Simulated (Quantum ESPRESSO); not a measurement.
## How ScF3 (R32) screens a charge (Quantum ESPRESSO)

Aim: the relaxed cell of ScF3 (R32) and its electronic and static dielectric tensors, which screen a charged defect from its periodic copies.

Program: Quantum ESPRESSO 7.5. Level of theory: Quantum ESPRESSO plane-wave DFT, PBEsol, GBRV 1.5 PBEsol potentials. Results are calculated unless marked as measured.

## 1. The starting structure

The structure is trigonal, space group R32 (No. 155). The conventional cell has a = 5.714 Å, b = 5.714 Å, c = 6.993 Å, α = 90.00°, β = 90.00°, γ = 120.00°. Sc has 6 F at 2.02 Å nearest. F has 2 Sc at 2.02 Å nearest. Farther neighbours and most contacts between anions are not listed.

## 2. Relaxing cell and atoms

Linear response needs a structure at rest, so cell and atoms are relaxed first, and a last SCF run takes the basis of the final cell.

pw.in

```
&CONTROL
  calculation = 'vc-relax'
  prefix = 'pwscf'
  outdir = './tmp'
  pseudo_dir = './pseudo'
  tprnfor = .true.
  tstress = .true.
  disk_io = 'low'
  nstep = 70
  forc_conv_thr = 0.00019
  etot_conv_thr = 0.0001
/
&SYSTEM
  ibrav = 0
  nat = 4
  ntyp = 2
  ecutwfc = 40
  ecutrho = 324
  nbnd = 20
  occupations = 'fixed'
/
&ELECTRONS
  conv_thr = 4d-09
  electron_maxstep = 100
  mixing_beta = 0.5
/
&IONS
  ion_dynamics = 'bfgs'
/
&CELL
  press_conv_thr = 0.3
/
ATOMIC_SPECIES
Sc    44.9559 sc_pbesol_v1.uspp.F.UPF
F     18.9984 f_pbesol_v1.4.uspp.F.UPF
CELL_PARAMETERS angstrom
   2.8568378000    1.6493961000    2.3311476000
  -2.8568378000    1.6493961000    2.3311476000
   0.0000000000   -3.2987921000    2.3311476000
ATOMIC_POSITIONS crystal
Sc     1.0000000000    0.0000000000    0.0000000000
F      0.5000000000    0.0019302500    0.9980697500
F      0.0019302500    0.9980697500    0.5000000000
F      0.9980697500    0.5000000000    0.0019302500
K_POINTS automatic
7 7 7 0 0 0
```

On the command line:

```sh
> OMP_NUM_THREADS=1 mpirun -n 4 pw.x -nk 4 -in pw.in > pw.out
```

Output:

```text
[shortened: banners, details of potentials and solvers, and blank lines are left out]
     Message from routine setup:
     using ibrav=0 with symmetry is DISCOURAGED, use correct ibrav instead
     K-points division:     npool     =       4
     G-vector sticks info
     bravais-lattice index     =            0
     lattice parameter (alat)  =       7.6332  a.u.
     unit-cell volume          =     444.7625 (a.u.)^3
     number of atoms/cell      =            4
     number of atomic types    =            2
     number of electrons       =        32.00
     number of Kohn-Sham states=           20
     kinetic-energy cutoff     =      40.0000  Ry
     charge density cutoff     =     324.0000  Ry
     scf convergence threshold =      4.0E-09
     mixing beta               =       0.5000
     number of iterations used =            8  plain     mixing
     energy convergence thresh.=      1.0E-04
     force convergence thresh. =      1.9E-04
     press convergence thresh. =      3.0E-01
     Exchange-correlation= SLA  PW   PSX  PSC
                           (   1   4  10   8   0   0   0)
     nstep                     =           70
     crystal axes: (cart. coord. in units of alat)
               a(1) = (   0.707253   0.408333   0.577111 )
               a(2) = (  -0.707253   0.408333   0.577111 )
               a(3) = (   0.000000  -0.816666   0.577111 )
     PseudoPot. # 1 for Sc read from file:
     sc_pbesol_v1.uspp.F.UPF
     Pseudo is Ultrasoft + core correction, Zval = 11.0
[...]
PseudoPot. # 2 for F  read from file:
     f_pbesol_v1.4.uspp.F.UPF
     Pseudo is Ultrasoft, Zval =  7.0
     atomic species   valence    mass     pseudopotential
     Sc               11.00    44.95590     Sc( 1.00)
     F                 7.00    18.99840     F ( 1.00)
      6 Sym. Ops. (no inversion) found
     site n.     atom                  positions (alat units)
         1        Sc     tau(   1) = (   0.7072534   0.4083329   0.5771108  )
         2        F      tau(   2) = (   0.3522615  -0.6101348   0.8656662  )
[...]
number of k points=    44
                       cart. coord. in units 2pi/alat
        k(    1) = (   0.0000000   0.0000000   0.0000000), wk =   0.0058309
        k(    2) = (   0.0000000  -0.1166182   0.0825128), wk =   0.0349854
[...]
Dense  grid:    43807 G-vectors     FFT dimensions: (  45,  45,  45)
     Smooth grid:    15269 G-vectors     FFT dimensions: (  32,  32,  32)
     Check: negative core charge=   -0.000002
     starting charge      31.9977, renormalised to      32.0000
     Self-consistent Calculation
     iteration #  1     ecut=    40.00 Ry     beta= 0.50
     total energy              =    -240.26347401 Ry
     estimated scf accuracy    <       0.61449227 Ry
     iteration #  2     ecut=    40.00 Ry     beta= 0.50
[...]
total energy              =    -240.47652163 Ry
     estimated scf accuracy    <          6.0E-09 Ry
     iteration #  9     ecut=    40.00 Ry     beta= 0.50
[...]
k = 0.0000 0.0000 0.0000 (  1929 PWs)   bands (ev):
   -46.3330 -25.0874 -25.0874 -25.0874 -20.3837 -20.1187 -20.1187  -2.2069
    -2.2069  -2.2054  -1.0417  -1.0400  -1.0400  -1.0064  -1.0064  -1.0039
[...]
k = 0.0000-0.1166 0.0825 (  1894 PWs)   bands (ev):
   -46.3321 -25.1691 -25.0866 -25.0865 -20.3383 -20.1178 -20.0059  -2.4119
    -2.1836  -2.1826  -1.2128  -1.1260  -1.1253  -1.0616  -1.0163  -1.0140
[...]
[... the bands of further k-points are left out ...]
     highest occupied, lowest unoccupied level (ev):    -0.5063    5.7048
!    total energy              =    -240.47652164 Ry
     estimated scf accuracy    <          4.8E-10 Ry
[...]
convergence has been achieved in   9 iterations
     Forces acting on atoms (cartesian axes, Ry/au):
     atom    1 type  1   force =    -0.00000000   -0.00000000   -0.00000000
     atom    2 type  2   force =     0.00027863   -0.00048261    0.00000000
[...]
Total force =     0.000965     Total SCF correction =     0.000001
          total   stress  (Ry/bohr**3)                   (kbar)     P=      -18.23
  -0.00012462  -0.00000000  -0.00000000          -18.33       -0.00       -0.00
  -0.00000000  -0.00012462   0.00000000           -0.00      -18.33        0.00
[...]
number of scf cycles    =   1
     number of bfgs steps    =   0
     enthalpy           new  =    -240.4765216365 Ry
     new trust radius        =       0.0131412522 bohr
[...]
new unit-cell volume =    440.64123 a.u.^3 (    65.29629 Ang^3 )
[...]
CELL_PARAMETERS (angstrom)
   2.847937016   1.644257230   2.324005477
  -2.847937016   1.644257230   2.324005477
[...]
ATOMIC_POSITIONS (crystal)
Sc               1.0000000000       -0.0000000000        0.0000000000
F                0.5000000000        0.0018786380        0.9981213620
[...]
Self-consistent Calculation
     iteration #  1     ecut=    40.00 Ry     beta= 0.50
     total energy              =    -240.47690103 Ry
     estimated scf accuracy    <       0.00003230 Ry
[... 49 further cycles ...]
     iteration #  1     ecut=    40.00 Ry     beta= 0.50
[...]
total energy              =    -240.47685160 Ry
     estimated scf accuracy    <          2.3E-10 Ry
     iteration # 10     ecut=    40.00 Ry     beta= 0.50
     End of self-consistent calculation
          k = 0.0000 0.0000 0.0000 (  1863 PWs)   bands (ev):
   -46.0642 -24.8359 -24.8359 -24.8359 -20.2784 -20.0110 -20.0110  -2.0668
    -2.0658  -2.0658  -0.9182  -0.9182  -0.9166  -0.8695  -0.8682  -0.8682
[...]
k = 0.0000-0.1174 0.0830 (  1875 PWs)   bands (ev):
   -46.0633 -24.9275 -24.8352 -24.8351 -20.2309 -20.0100 -19.8858  -2.2740
    -2.0430  -2.0423  -1.0880  -1.0019  -1.0018  -0.9404  -0.8831  -0.8814
[...]
[... the bands of further k-points are left out ...]
     highest occupied, lowest unoccupied level (ev):    -0.3674    5.9409
!    total energy              =    -240.47685160 Ry
     estimated scf accuracy    <          8.4E-12 Ry
     The total energy is the sum of the following terms:
     one-electron contribution =    -165.33907255 Ry
     hartree contribution      =      94.42313362 Ry
     xc contribution           =     -40.90912600 Ry
     ewald contribution        =    -128.65178667 Ry
     convergence has been achieved in  10 iterations
     Forces acting on atoms (cartesian axes, Ry/au):
     atom    1 type  1   force =     0.00000000    0.00000000    0.00000000
     atom    2 type  2   force =     0.00003153   -0.00005462    0.00000000
[...]
Total force =     0.000109     Total SCF correction =     0.000000
          total   stress  (Ry/bohr**3)                   (kbar)     P=       -0.83
  -0.00000521   0.00000000  -0.00000000           -0.77        0.00       -0.00
  -0.00000000  -0.00000521   0.00000000           -0.00       -0.77        0.00
[...]
JOB DONE.
```

The job ended after 49 s (4 MPI ranks of Arm Neoverse V1, shared host; peak memory 0.41 GiB).

The volume goes from 65.91 to 64.70 Å³, a change of -1.8 %.

## 3. Response to a field and to displacements

After an SCF run on the relaxed cell, ph.x solves the response to a uniform field (electronic tensor, Born charges) and to each displacement at the zone centre; dynmat.x imposes the sum rule and adds the polar modes' share, which gives the static tensor.

pw.in

```
&CONTROL
  calculation = 'scf'
  prefix = 'pwscf'
  outdir = './tmp'
  pseudo_dir = './pseudo'
  tprnfor = .true.
  disk_io = 'low'
/
&SYSTEM
  ibrav = 0
  nat = 4
  ntyp = 2
  ecutwfc = 40
  ecutrho = 324
  nbnd = 20
  occupations = 'fixed'
/
&ELECTRONS
  conv_thr = 4d-09
  electron_maxstep = 100
  mixing_beta = 0.5
/
ATOMIC_SPECIES
Sc    44.9559 sc_pbesol_v1.uspp.F.UPF
F     18.9984 f_pbesol_v1.4.uspp.F.UPF
CELL_PARAMETERS angstrom
   2.8381235718    1.6385914353    2.3185849093
  -2.8381235718    1.6385914353    2.3185849093
   0.0000000000   -3.2771827706    2.3185849088
ATOMIC_POSITIONS crystal
Sc     1.0000000000    0.0000000000    0.0000000000
F      0.5000000000    0.0002426376    0.9997573624
F      0.0002426376    0.9997573624    0.5000000000
F      0.9997573624    0.5000000000    0.0002426376
K_POINTS automatic
6 6 6 0 0 0
```

ph.in

```
dielectric tensors
&INPUTPH
  prefix = 'pwscf'
  outdir = './tmp'
  tr2_ph = 1d-15
  epsil = .true.
  trans = .true.
  fildyn = 'dyn'
  alpha_mix(1) = 0.5
/
0.0 0.0 0.0
```

dynmat.in

```
&INPUT
  fildyn = 'dyn'
  asr = 'crystal'
  lperm = .true.
/
```

On the command line:

```sh
> OMP_NUM_THREADS=1 mpirun -n 4 pw.x -nk 4 -in pw.in > pw.out
> OMP_NUM_THREADS=1 mpirun -n 4 ph.x -nk 4 -in ph.in > ph.out
> OMP_NUM_THREADS=1 dynmat.x -in dynmat.in > dynmat.out
```

Output:

```text
[shortened: banners, details of potentials and solvers, and blank lines are left out]
[banner, memory and clock lines left out]
     ./tmp/pwscf.save/
     IMPORTANT: XC functional enforced from input :
     Exchange-correlation= PBESOL
                           (   1   4  10   8   0   0   0)
     Any further DFT definition will be discarded
     Please, verify this is what you really want
     G-vector sticks info
     Check: negative core charge=   -0.000002
     Number and degeneracy of irreps per q-point
       N         xq(1)         xq(2)         xq(3)   N irreps
       1   0.000000000   0.000000000   0.000000000       8
        1   1   1   1   2   2   2   2
     Calculation of q =    0.0000000   0.0000000   0.0000000
     dielectric tensors
     bravais-lattice index     =            0
     lattice parameter (alat)  =       7.5862  a.u.
     unit-cell volume          =     436.5890 (a.u.)^3
     number of atoms/cell      =            4
     number of atomic types    =            2
     kinetic-energy cut-off    =      40.0000  Ry
     charge density cut-off    =     324.0000  Ry
     convergence threshold     =      1.0E-15
     beta                      =       0.5000
     number of iterations used =            4
     Exchange-correlation= PBESOL
                           (   1   4  10   8   0   0   0)
     crystal axes: (cart. coord. in units of alat)
               a(1) = (  0.7070  0.4082  0.5776 )
               a(2) = ( -0.7070  0.4082  0.5776 )
               a(3) = (  0.0000 -0.8163  0.5776 )
     Atoms inside the unit cell:
     site n.  atom      mass           positions (alat units)
        1  Sc     44.9559   tau(    1) = (    0.70698    0.40817    0.57756  )
        2  F      18.9984   tau(    2) = (    0.35332   -0.61196    0.86634  )
        3  F      18.9984   tau(    3) = (   -0.70663    0.00000    0.86634  )
        4  F      18.9984   tau(    4) = (    0.35332    0.61196    0.86634  )
     Computing dynamical matrix for
                    q = (   0.0000000   0.0000000   0.0000000 )
      7 Sym.Ops. (with q -> -q+G )
     G cutoff =  472.3173  (  43003 G-vectors)     FFT grid: ( 45, 45, 45)
     G cutoff =  233.2431  (  14939 G-vectors)  smooth grid: ( 32, 32, 32)
     number of k points=    32
                       cart. coord. in units 2pi/alat
        k(    1) = (   0.0000000   0.0000000   0.0000000), wk =   0.0092593
[... left out ...]
     PseudoPot. # 1 for Sc read from file:
     sc_pbesol_v1.uspp.F.UPF
     Pseudo is Ultrasoft + core correction, Zval = 11.0
[...]
PseudoPot. # 2 for F  read from file:
     f_pbesol_v1.4.uspp.F.UPF
     Pseudo is Ultrasoft, Zval =  7.0
     Mode symmetry, D_3 (32)    point group:
     Electric field:
     Dielectric constant
     Born effective charges as d Force / d E
     Atomic displacements:
     There are    8 irreducible representations
     Representation     1      1 modes -  To be done
     Representation     2      1 modes -  To be done
     Representation     3      1 modes -  To be done
     Representation     4      1 modes -  To be done
     Representation     5      2 modes -  To be done
     Representation     6      2 modes -  To be done
[... left out ...]
      Ey  (        0.00000        3.98120        0.00000 )
      Ez  (       -0.00000        0.00000        3.98361 )
           atom    2  F     Mean Z*:       -1.32311
      Ex  (       -1.66473       -0.59219       -0.83807 )
      Ey  (       -0.59219       -0.98093       -0.48386 )
      Ez  (       -0.83778       -0.48369       -1.32365 )
           atom    3  F     Mean Z*:       -1.32311
      Ex  (       -0.63903       -0.00000       -0.00000 )
      Ey  (       -0.00000       -2.00663        0.96772 )
      Ez  (        0.00000        0.96739       -1.32365 )
           atom    4  F     Mean Z*:       -1.32311
      Ex  (       -1.66473        0.59219        0.83807 )
      Ey  (        0.59219       -0.98093       -0.48386 )
      Ez  (        0.83778       -0.48369       -1.32365 )
          Effective charges Sum: Mean:        0.01269
              0.01270       -0.00000       -0.00000
[... left out ...]
          Effective charges (d Force / dE) in cartesian axis with asr applied:
           atom    1  Sc    Mean Z*:        3.97884
      E*x (        3.97803        0.00000        0.00000 )
      E*y (        0.00000        3.97803       -0.00000 )
      E*z (       -0.00000       -0.00000        3.98045 )
           atom    2  F     Mean Z*:       -1.32628
      E*x (       -1.66791       -0.59219       -0.83807 )
      E*y (       -0.59219       -0.98411       -0.48386 )
      E*z (       -0.83778       -0.48369       -1.32682 )
           atom    3  F     Mean Z*:       -1.32628
      E*x (       -0.64221       -0.00000       -0.00000 )
      E*y (       -0.00000       -2.00981        0.96772 )
      E*z (        0.00000        0.96739       -1.32682 )
           atom    4  F     Mean Z*:       -1.32628
      E*x (       -1.66791        0.59219        0.83807 )
      E*y (        0.59219       -0.98411       -0.48386 )
      E*z (        0.83778       -0.48369       -1.32682 )
     Representation #   1 mode #   1
     Self-consistent Calculation
[... left out ...]
     Self-consistent Calculation
[... left out ...]
     Self-consistent Calculation
[... left out ...]
          Dielectric constant in cartesian axis
          (       2.247887813      -0.000000000      -0.000000000 )
          (       0.000000000       2.247887822      -0.000000018 )
          (      -0.000000000      -0.000000018       2.248582856 )
[... left out ...]
     freq (    1) =       0.433780 [THz] =      14.469338 [cm-1]
     freq (    2) =       0.433780 [THz] =      14.469338 [cm-1]
     freq (    3) =       0.513352 [THz] =      17.123588 [cm-1]
     freq (    4) =       3.900531 [THz] =     130.107718 [cm-1]
     freq (    5) =       3.900531 [THz] =     130.107719 [cm-1]
     freq (    6) =       3.903895 [THz] =     130.219908 [cm-1]
     freq (    7) =       5.817691 [THz] =     194.057289 [cm-1]
     freq (    8) =       5.837073 [THz] =     194.703801 [cm-1]
     freq (    9) =       5.837073 [THz] =     194.703802 [cm-1]
     freq (   10) =      13.624827 [THz] =     454.475319 [cm-1]
     freq (   11) =      13.628316 [THz] =     454.591693 [cm-1]
     freq (   12) =      13.628316 [THz] =     454.591696 [cm-1]
[... left out ...]
     freq (   1-   2) =         14.5  [cm-1]   --> E               I+R
     freq (   3-   3) =         17.1  [cm-1]   --> A_2             I
     freq (   4-   5) =        130.1  [cm-1]   --> E               I+R
     freq (   6-   6) =        130.2  [cm-1]   --> A_1             R
     freq (   7-   7) =        194.1  [cm-1]   --> A_2             I
     freq (   8-   9) =        194.7  [cm-1]   --> E               I+R
     freq (  10-  10) =        454.5  [cm-1]   --> A_2             I
     freq (  11-  12) =        454.6  [cm-1]   --> E               I+R
```

The job ended after 3.1 min (4 MPI ranks; peak memory 0.45 GiB).

dynmat.x ends with

```
# mode   [cm-1]    [THz]      IR
    1     -0.00   -0.0000    0.0000
    2     -0.00   -0.0000    0.0000
    3      0.00    0.0000    0.0000
    4    130.11    3.9005    0.0000
    5    130.11    3.9005    0.0000
    6    130.22    3.9039    0.0000
    7    194.12    5.8197    4.1993
    8    194.81    5.8402    4.2193
    9    194.81    5.8402    4.2193
   10    454.49   13.6252   13.7546
   11    454.67   13.6307   13.7168
   12    454.67   13.6307   13.7168

Electronic dielectric permittivity tensor (relative, adimensional)
         2.247888    0.000000   -0.000000
        -0.000000    2.247888   -0.000000
        -0.000000   -0.000000    2.248583

 ... with zone-center polar mode contributions
         8.100590    0.000000    0.000000
         0.000000    8.100590   -0.000000
         0.000000   -0.000000    8.117394
```

Electronic dielectric tensor:

```
2.25 0.00 0.00
0.00 2.25 0.00
0.00 0.00 2.25
```

Static dielectric tensor:

```
8.10 0.00 0.00
0.00 8.10 0.00
0.00 0.00 8.12
```

Optical modes at the zone centre without the long-range field (cm⁻¹): 130, 130, 130, 194, 195, 195, 454, 455, 455.

## 4. What came out

```yaml
electronic_dielectric_constant_mean: 2.25
static_dielectric_constant_mean: 8.11
lowest_optical_mode: 130 cm⁻¹
highest_optical_mode_without_the_long_range_field: 455 cm⁻¹
```

What this shows: The electrons alone screen by 2.25 on average and the ions raise this to 8.11, so the ions give 72 % of the static constant. All optical modes are real, so the cell is stable against zone-centre distortions; other wavevectors weren't tested. A semilocal functional tends to give too large an electronic constant, the mesh wasn't converged for it, and all is harmonic and at 0 K.

[Logs are printed without paths, hosts, clocks, repeated set-up lines and the standing remarks that a program may print on its own settings, such as how far it seeks lower states.]

[Hosts, paths, dates, database ids (printed as entryN), source tags and the programs' standing remarks are cut or masked in the printed files.]
